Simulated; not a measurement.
# N_Cl in KCl (Fm-3m), charge −1, part 2 of 2

One charge state (−1) of a substitutional impurity in KCl (Fm-3m), run in a cell of 54 host atoms with 1 Cl taken out and 1 N put in.

Plane-wave PAW DFT, PBEsol; relaxation and single points of a defect supercell at fixed charge in a uniform background.

So far: The structure; Geometry, PBEsol.

## (3) Single point

Level of this step: plane-wave PAW DFT, PBEsol; single point of a charged defect supercell on the structure relaxed with PBEsol.

Defect states can disperse in a cell of this size, so the energy is taken again at a 2×2×2 shifted mesh, on the relaxed structure. This run also reports how far each state near the gap is spread, and the spin density at the nuclei.

The sampling is now a 2×2×2 shifted mesh.

qm1_M1.point/input.yaml

```yaml
crystal:
  checkpoint: "../qm1_M1.relax.run"
  host: checkpoint
total_charge: -1
basis:
  ecutwfc: 420
  xc_grid: 2
hamiltonian:
  xc: pbesol
kpoints:
  mp_grid: { grid: [2, 2, 2], shift: [0.5, 0.5, 0.5] }
magnetization:
  spin_polarized: true
  initial_magnetization: 1
  spin_locking: { lock_magnetization: hard }
scf:
  occupations: { method: fermi_dirac, width: 0.01 }
  max_iter: 100
output:
  forces: true
  eigenvalues: true
  charged_corrections:
    epsilon: 2.38
    static_epsilon: 5.25
    defect_position: [0.5, 0.5, 0.5]
  eigenstates: { localisation: true }
  populations: true
  efg: {}
checkpoint:
  read: "../qm1_M1.relax.run"
  write: "../qm1_M1.point.run"
  compress: false
  write_wavefunctions: false
  write_every: 100000
```

On the command line:

```
$ dft run input.yaml --threads 4 --pin off --max-ram 14131MiB --backend cpu --events-out ev --progress --plain --runs-dir out
```

Numbers of over 12 decimals in the logs are rounded to 6 here.

What it wrote:

```text
[...]
crystal.checkpoint: the structure is that of <dir>, a `relax` run, at its step 10: its result, under pbesol at a charge of -1 e; 54 atoms read, 0 with a starting moment; crystal.structure_sha256 for this input is
[...]
Crystal: 54 atoms, lattice volume = 1642.389 Å³
Basis set: ecut = 420 eV, 32143 PW (Γ), exchange–correlation on 180×180×180 points (8 copies of the dense FFT grid, shifted against one another)
Bands: 270, of which v1, the nominal top of the filled ones, is band 216 counted from 1 (215 counted from 0)
Symmetry: 1 space group operations
[...]
k-points: 4 of 8 (time reversal used)
[...]
Stability of the state it starts from, as read at its close in the collinear treatment: not read negative (Ritz values of 1 − χ₀K, real part plus size of imaginary part, from 0.23 to 0.93, by its mixing steps under no symmetry); [...]
Starting moments: Σ|m| = 1 μB on 54 of 54 sites; this step starts from the density that it was given
[...]
iter 1 solved again at ethr=1.28e-7 eV; its pass at ethr=3.10e-3 eV (dr2=5.51e-4 eV) is discarded
[...]
SCF iter   7: F=-68986.285971 eV  HF=-68986.285971 eV  |F-HF|=1.25e-8  |Δ(HF+E_count)|=   1.29e-6  Δρ=4.31e-7 (↑3.97e-7 ↓4.31e-7)  dr2=1.32e-8  dr2_m=3.88e-10  M=1.000 μB ∫|m|=1.111 μB  ethr=2.32e-11  ⟨swp⟩=12.9  Hψ=12204  notcnv=0
SCF 1 converged in 7 iterations: F = -68986.285971 eV  dr2 = 1.32e-8
[...]
SCF converged after 7 iterations
[...]
Magnetization: 1.0000 μB (216.0000 up, 215.0000 down)
Absolute magnetization: 1.1118 μB (∫|ρ↑−ρ↓|, with the PAW one-centre terms)
[...]
Per-site moments (μB) at R_I (Å): [(-1.5838488011926266e-5, 1.288802), (-7.624994614542453e-6, 1.289558), (-4.355956406602954e-6, 1.280925), [... 51 left out ...]
Free energy (F): -68986.285971 eV
[...]
Internal energy: -68986.285971 eV  (E = F + TS)
E sigma→0 (E₀):  -68986.285971 eV
Fermi energy:    5.007011 (↑ 5.180723, ↓ 5.007011) eV
[...]
--- Forces (eV/Å), atoms counted from 1 ---
  atom   1  K      0.00067840    -0.00000837    -0.00128634
  atom   2  Cl    -0.00151813    -0.00030918     0.00021579
  [... 19 atoms left out ...]
  atom  22  Cl    -0.00051015    -0.00069370     0.00252071
  [... 5 atoms left out ...]
  atom  28  N     -0.00492455    -0.00120644    -0.00255407
  atom  29  K      0.00423519     0.00041707    -0.00229727
  [... 3 atoms left out ...]
  atom  33  K      0.00490333    -0.00080698     0.00143730
  [... 1 atom left out ...]
  atom  35  K      0.00128023    -0.00287506    -0.00245822
  [... 4 atoms left out ...]
  atom  40  Cl    -0.00268937     0.00001536     0.00111704
  [... 3 atoms left out ...]
  atom  44  Cl    -0.00214437    -0.00044418     0.00141769
  atom  45  K      0.00447136     0.00377120     0.00189888
  [... 1 atom left out ...]
  atom  47  K     -0.00302880     0.00326293    -0.00163076
  [... 3 atoms left out ...]
  atom  51  K     -0.00198212     0.00066507    -0.00157953
  [... 3 atoms left out ...]
  max |Σ_I F_I| component: 8.66e-6 eV/Å
--- PAW observables at the nuclei: V_zz in 10²¹ V/m², potentials from the cell's mean, atoms counted from 1 ---
  [... 42 lines on atoms farther from the defect left out ...]
  atom  22  Cl V_zz =    -0.499832   η = 0.0366   by run symmetry: allowed
            electrostatic potential = -1772.756008 V   contact ρ = 24015.904625 e/Å³   contact ρ_s (e/Å³): all electrons -0.000770, valence -0.000558
  [... 10 lines on atoms farther from the defect left out ...]
  atom  28  N  V_zz =   +11.440498   η = 0.0009   by run symmetry: allowed
[...]
atom  29  K  V_zz =    -1.848194   η = 0.1788   by run symmetry: allowed
[...]
atom  33  K  V_zz =    -1.861713   η = 0.1768   by run symmetry: allowed
[...]
atom  35  K  V_zz =    -0.605127   η = 0.0068   by run symmetry: allowed
[...]
atom  40  Cl V_zz =    -0.501333   η = 0.0504   by run symmetry: allowed
[...]
atom  44  Cl V_zz =    -0.503738   η = 0.0315   by run symmetry: allowed
[...]
atom  45  K  V_zz =    -0.610706   η = 0.0119   by run symmetry: allowed
[...]
atom  47  K  V_zz =    -1.856385   η = 0.1821   by run symmetry: allowed
[...]
atom  51  K  V_zz =    -1.875764   η = 0.1766   by run symmetry: allowed
[...]
--- Charged-cell corrections in eV (Makov–Payne, q = -1.000 e, ε = 2.380 of the electrons, 5.250 with the ions) ---
[...]
E_corr1          = +0.740558  (monopole, q²α_M/2εL)
  F Makov-Payne    = n/a  (the rows are of the electrons' constant alone; dft place-levels tells what screens the charge)
[...]
--- Band table (eV; the first three rows and the last of 8) ---
[...]
[... further k-points left out ...]
--- Löwdin populations: 54 sites ---
  site symbol       q [e]    m [muB]
     0      K      8.2489    -0.0001
     1     Cl      7.7034    -0.0000
  [... 19 atoms left out ...]
    21     Cl      7.7022     0.0004
  [... 5 atoms left out ...]
    27      N      6.2458     1.0003
    28      K      8.2741    -0.0099
  [... 3 atoms left out ...]
    32      K      8.2741    -0.0099
  [... 1 atom left out ...]
    34      K      8.2226     0.0198
  [... 4 atoms left out ...]
    39     Cl      7.7022     0.0005
  [... 3 atoms left out ...]
    43     Cl      7.7021     0.0005
    44      K      8.2229     0.0198
  [... 1 atom left out ...]
    46      K      8.2740    -0.0098
  [... 3 atoms left out ...]
    50      K      8.2741    -0.0098
  [... 3 atoms left out ...]
  spilling = 0.004206 (of n_electrons = 431.000000)
```

The job ended after 6.1 min (4 threads of Arm Neoverse V1, shared host; peak memory 8.1 GiB).

In the SCF lines HF is the Harris–Foulkes energy and dr2 the Hartree energy of the density residual, in eV; the loop may stop once dr2 is under the threshold and the program's other checks hold. Hψ counts applications of the Hamiltonian.

Under PBEsol at a 2×2×2 shifted mesh the largest force component on this structure is 0.01 eV/Å.

From eigenstates.tsv, first k-point; energies on the run's zero. The participation number counts the atoms that a state is spread over, of 54; bands count from 0.

```csv
spin,band,energy (eV),occupation,participation,largest share on,share
down,209,0.714,1.00,12.9,Cl18,0.17
down,210,0.759,1.00,18.1,Cl18,0.11
down,211,0.819,1.00,22.4,Cl42,0.07
down,212,0.831,1.00,15.4,Cl18,0.14
down,213,4.714,1.00,1.6,N28,0.79
down,214,4.719,1.00,1.6,N28,0.79
down,215,5.298,0.00,1.7,N28,0.75
down,216,6.127,0.00,53.7,K1,0.02
down,217,7.236,0.00,53.3,Cl2,0.02
down,218,7.483,0.00,50.2,K25,0.03
down,219,7.549,0.00,50.1,K15,0.03
up,210,0.759,1.00,18.1,Cl18,0.11
up,211,0.819,1.00,22.3,Cl42,0.07
up,212,0.831,1.00,15.5,Cl18,0.14
up,213,3.234,1.00,1.4,N28,0.85
up,214,4.223,1.00,1.5,N28,0.82
up,215,4.226,1.00,1.5,N28,0.82
up,216,6.117,0.00,53.6,K1,0.02
up,217,7.225,0.00,53.4,Cl2,0.02
up,218,7.483,0.00,50.3,K25,0.03
up,219,7.548,0.00,50.2,K15,0.03
up,220,7.556,0.00,51.1,K9,0.03
```

Under PBEsol at the first k-point of a 2×2×2 shifted mesh, the highest filled state is spin down, spread over 2 of 54 atoms, and the lowest empty one, 0.58 eV above it, is spin down, spread over 2 of 54 atoms.

Löwdin populations of the atoms near the centre, and their excess over far atoms of the same element, which can also hold differences between inequivalent host sites (the log counts sites from 0):

```
atom  distance from the centre (Å)  electrons  excess
 N28                          0.01      6.246       -
 K45                          2.60      8.223  -0.021
 K35                          2.60      8.223  -0.022
 K29                          2.85      8.274   0.030
 K47                          2.85      8.274   0.030
 K33                          2.85      8.274   0.030
 K51                          2.86      8.274   0.030
Cl40                          4.43      7.702  -0.001
```

The largest moments in the atoms' spheres: N28 0.82, K35 0.02, K45 0.02, K29 0.00, K33 0.00, K51 0.00 μB.

Isotropic hyperfine couplings from the contact spin densities (Fermi contact term with core polarisation, no dipolar part), the largest:

| atom | isotope | distance from the centre (Å) | contact spin density (e/Å³) | A (MHz) |
| --- | --- | --- | --- | --- |
| K35 | 39K | 2.60 | 0.951 | 29.4 |
| K45 | 39K | 2.60 | 0.942 | 29.2 |
| N28 | 14N | 0.01 | 0.201 | 9.6 |
| K29 | 39K | 2.85 | -0.180 | -5.6 |
| K47 | 39K | 2.85 | -0.180 | -5.6 |
| K33 | 39K | 2.85 | -0.180 | -5.6 |
| K51 | 39K | 2.86 | -0.179 | -5.5 |
| Cl10 | 35Cl | 4.47 | -0.0175 | -1.1 |
| Cl46 | 35Cl | 4.47 | -0.0175 | -1.1 |
| Cl32 | 35Cl | 4.47 | -0.0174 | -1.1 |

## (4) A twin run

The first relaxation is repeated from another random start, with a change in its input.

qm1_M1.try0/input.yaml

```yaml
crystal:
  lattice:
    - [0.0, 3.12148172, 3.12148172]
    - [3.12148172, 0.0, 3.12148172]
    - [3.12148172, 3.12148172, 0.0]
  atoms:
    - { symbol: K, position: [0.0, 0.0, 0.0] }
    - { symbol: Cl, position: [0.5, 0.5, 0.5] }
  supercell: [3, 3, 3]
  defects: [{ substitution: { at: 27, symbol: "N" } }]
total_charge: -1
basis:
  ecutwfc: 420
  xc_grid: 2
hamiltonian:
  xc: pbesol
kpoints:
  mp_grid: { grid: [1, 1, 1], shift: [0.25, 0.25, 0.25] }
magnetization:
  spin_polarized: true
  initial_magnetization: 1
  spin_locking: { lock_magnetization: hard }
scf:
  occupations: { method: fixed }
  max_iter: 100
output:
  forces: true
  charged_corrections:
    epsilon: 2.38
    static_epsilon: 5.25
    defect_position: [0.5, 0.5, 0.5]
relax:
  f_tol: 0.05
  max_steps: 40
  random_displacement: { amplitude: 0.05, seed: 7562 }
```

What it wrote:

```text
[...]
Crystal: 54 atoms, lattice volume = 1642.389 Å³
Basis set: ecut = 420 eV, 32143 PW (Γ), exchange–correlation on 180×180×180 points (8 copies of the dense FFT grid, shifted against one another)
Bands: 270, of which v1, the nominal top of the filled ones, is band 216 counted from 1 (215 counted from 0)
Symmetry: 1 space group operations
k-points: 1
[...]
Starting moments: Σ|m| = 1 μB on 54 of 54 sites
[...]
SCF iter   1: F=—  HF=-69009.345995 eV  |F-HF|=—  |Δ(HF+E_count)|=         —  Δρ=2.48e-2 (↑2.43e-2 ↓2.48e-2)  dr2=6.45e1  dr2_m=5.23e-1  M=1.000 μB ∫|m|=1.051 μB  β_m=0.30  ethr=3.10e-3  ⟨swp⟩=4.0  Hψ=1538  notcnv=0  defer=104
[...]
SCF iter  19: F=-68985.159600 eV  HF=-68985.159600 eV  |F-HF|=6.45e-7  |Δ(HF+E_count)|=   9.20e-6  Δρ=1.36e-5 (↑3.24e-6 ↓1.36e-5)  dr2=1.90e-6  dr2_m=9.33e-7  M=1.000 μB ∫|m|=1.388 μB  ethr=9.62e-10  ⟨swp⟩=4.5  Hψ=1172  notcnv=0
SCF 1 converged in 19 iterations: F = -68985.159600 eV  dr2 = 1.90e-6
[...]
relax step   1: F+E_penalty+E_count = -68985.15960041 eV  Δ(F+E_penalty+E_count) = +0.000e0 eV  max|allowed force component| = 7.597e-1 eV/Å  Δτ_max = 0.0000 Å  (19 SCF iters, dr2 threshold 6.25e-5 eV, accepted)
[...]
relax step   2: F+E_penalty+E_count = -68985.93414332 eV  Δ(F+E_penalty+E_count) = -7.745e-1 eV  max|allowed force component| = 4.350e-1 eV/Å  Δτ_max = 0.1949 Å  (12 SCF iters, dr2 threshold 3.61e-5 eV, accepted)
[...]
[... 1 atom left out ...]
  atom  32  Cl    -0.00038954     0.00171926     0.00086634
  atom  33  K     -0.00708614     0.00758046    -0.00089654
  [... 1 atom left out ...]
  atom  35  K     -0.00283983     0.00519701    -0.00010282
  [... 9 atoms left out ...]
  atom  45  K      0.00826486    -0.00515190     0.00105694
  [... 1 atom left out ...]
  atom  47  K      0.00378086    -0.00450866    -0.00028286
  [... 3 atoms left out ...]
  atom  51  K     -0.00049385    -0.00140660     0.00705491
  [... 3 atoms left out ...]
  max |Σ_I F_I| component: 2.87e-5 eV/Å
--- Charged-cell corrections in eV (Makov–Payne, q = -1.000 e, ε = 5.250) ---
[...]
E_corr1          = +0.335720  (monopole, q²α_M/2εL)
[...]
--- Band table (eV) ---
[...]
--- Relaxed structure (10 steps of the walk, 9 accepted, 0 SCFs on fresh bases) ---
  F+E_penalty+E_count = -68986.23505389 eV   max|allowed force component| = 1.076e-2 eV/Å
  atoms:
    - { symbol: K, position: [0.000506, 0.000505, -0.000480] }
    - { symbol: Cl, position: [0.167448, 0.167511, 0.166641] }
    [... 9 atoms left out ...]
    - { symbol: Cl, position: [0.165383, 0.500245, 0.834683] }
    [... 15 atoms left out ...]
    - { symbol: N, position: [0.500409, 0.500321, 0.499398] }
    - { symbol: K, position: [0.362106, 0.362071, 0.637802] }
    - { symbol: Cl, position: [0.500242, 0.500319, 0.836593] }
    [... 1 atom left out ...]
    - { symbol: Cl, position: [0.500251, 0.835562, 0.164638] }
    - { symbol: K, position: [0.347654, 0.653081, 0.347373] }
    [... 1 atom left out ...]
    - { symbol: K, position: [0.347954, 0.652829, 0.651633] }
    [... 9 atoms left out ...]
    - { symbol: K, position: [0.652935, 0.347538, 0.347400] }
    [... 1 atom left out ...]
    - { symbol: K, position: [0.652902, 0.347914, 0.651722] }
    [... 3 atoms left out ...]
    - { symbol: K, position: [0.638774, 0.638658, 0.361366] }
    [... 3 atoms left out ...]
[key lines of the parts left out:]
SCF converged after 5 iterations
Magnetization: 1.0000 μB (216.0000 up, 215.0000 down)
Free energy (F): -68986.235054 eV
Fermi energy:    4.724070 (↑ 4.234433, ↓ 4.724070) eV
```

Wall time 10 min (4 threads); peak memory 4.2 GiB; 41 min of CPU time.

What was changed: loose forces. The energy moves by 0.1 meV alone, so this change doesn't matter here.

From the caveats of place-levels on the PBEsol run of this state at a 2×2×2 shifted mesh, each cut to its opening words:

- charge −1 (1 μB): its alignment with the host at atomic sites is doubtful: the cell is too small to show whether the defect's potential has decayed: take a larger one

## (5) Results

```
charge                                                                 : −1
total moment                                                           : 1.00 μB, locked in the input
energy gained in the first finished relaxation of this state as set up : 1.10 eV, from the randomly displaced start
largest displacement from the ideal sites                              : 0.52 Å
neighbours of N28                                                      : K 2.60, K 2.60, K 2.85, K 2.85, K 2.85, K 2.85 Å
correction by place-levels, image charge and alignment (PBEsol)        : 0.39 eV
move of N28 off its site                                               : 0.00 Å
highest filled state at the first k-point                              : spin down, spread over 2 of 54 atoms
lowest empty state at the first k-point                                : 0.58 eV above it, spin down, spread over 2 of 54 atoms
largest moment in an atom's sphere                                     : 0.82 μB on N28
largest contact hyperfine coupling                                     : 29 MHz (39K, K35)
```

What this shows: At charge −1 the cell relaxes by 1.10 eV from its start (a figure that depends in part on that start) in its first finished relaxation; after the last one (PBEsol) atoms stand up to 0.52 Å from the ideal sites; at the first k-point the highest filled state is spread over 2 of 54 atoms and the lowest empty one lies 0.58 eV above it. place-levels (PBEsol) holds charge −1 at 1 μB, and puts (0/−1) at 3.79 eV and (−1/−2) at 5.10 eV (with band filling) above the valence top, with a gap of 5.10 eV. The energy fell by 1.098 eV from the randomly displaced start; against the sites as typed, K35 ends farthest off, by 0.52 Å, once the mean shift is taken out. Against a neutral run at the same places, place-levels reads the difference in charge as narrow (0.99 Å where it is widest against the cell, wide from 1.87 Å); the carrier so read can be that of either run. What this leaves open: PBEsol makes the gap too small and tends to spread out bound carriers.

[Logs are printed without paths, hosts, clocks, repeated set-up lines and the standing remarks that a program may print on its own settings, such as how far it seeks lower states.]

[Hosts, paths, dates, database ids (printed as entryN), source tags and the programs' standing remarks are cut or masked in the printed files.]

[A defect's name tells the site on which it was built; relaxed atoms can leave that site.]

[For some hosts the program warned that the k-mesh of the response run may be too coarse for force constants and the static dielectric constant; such warnings are not shown here.]
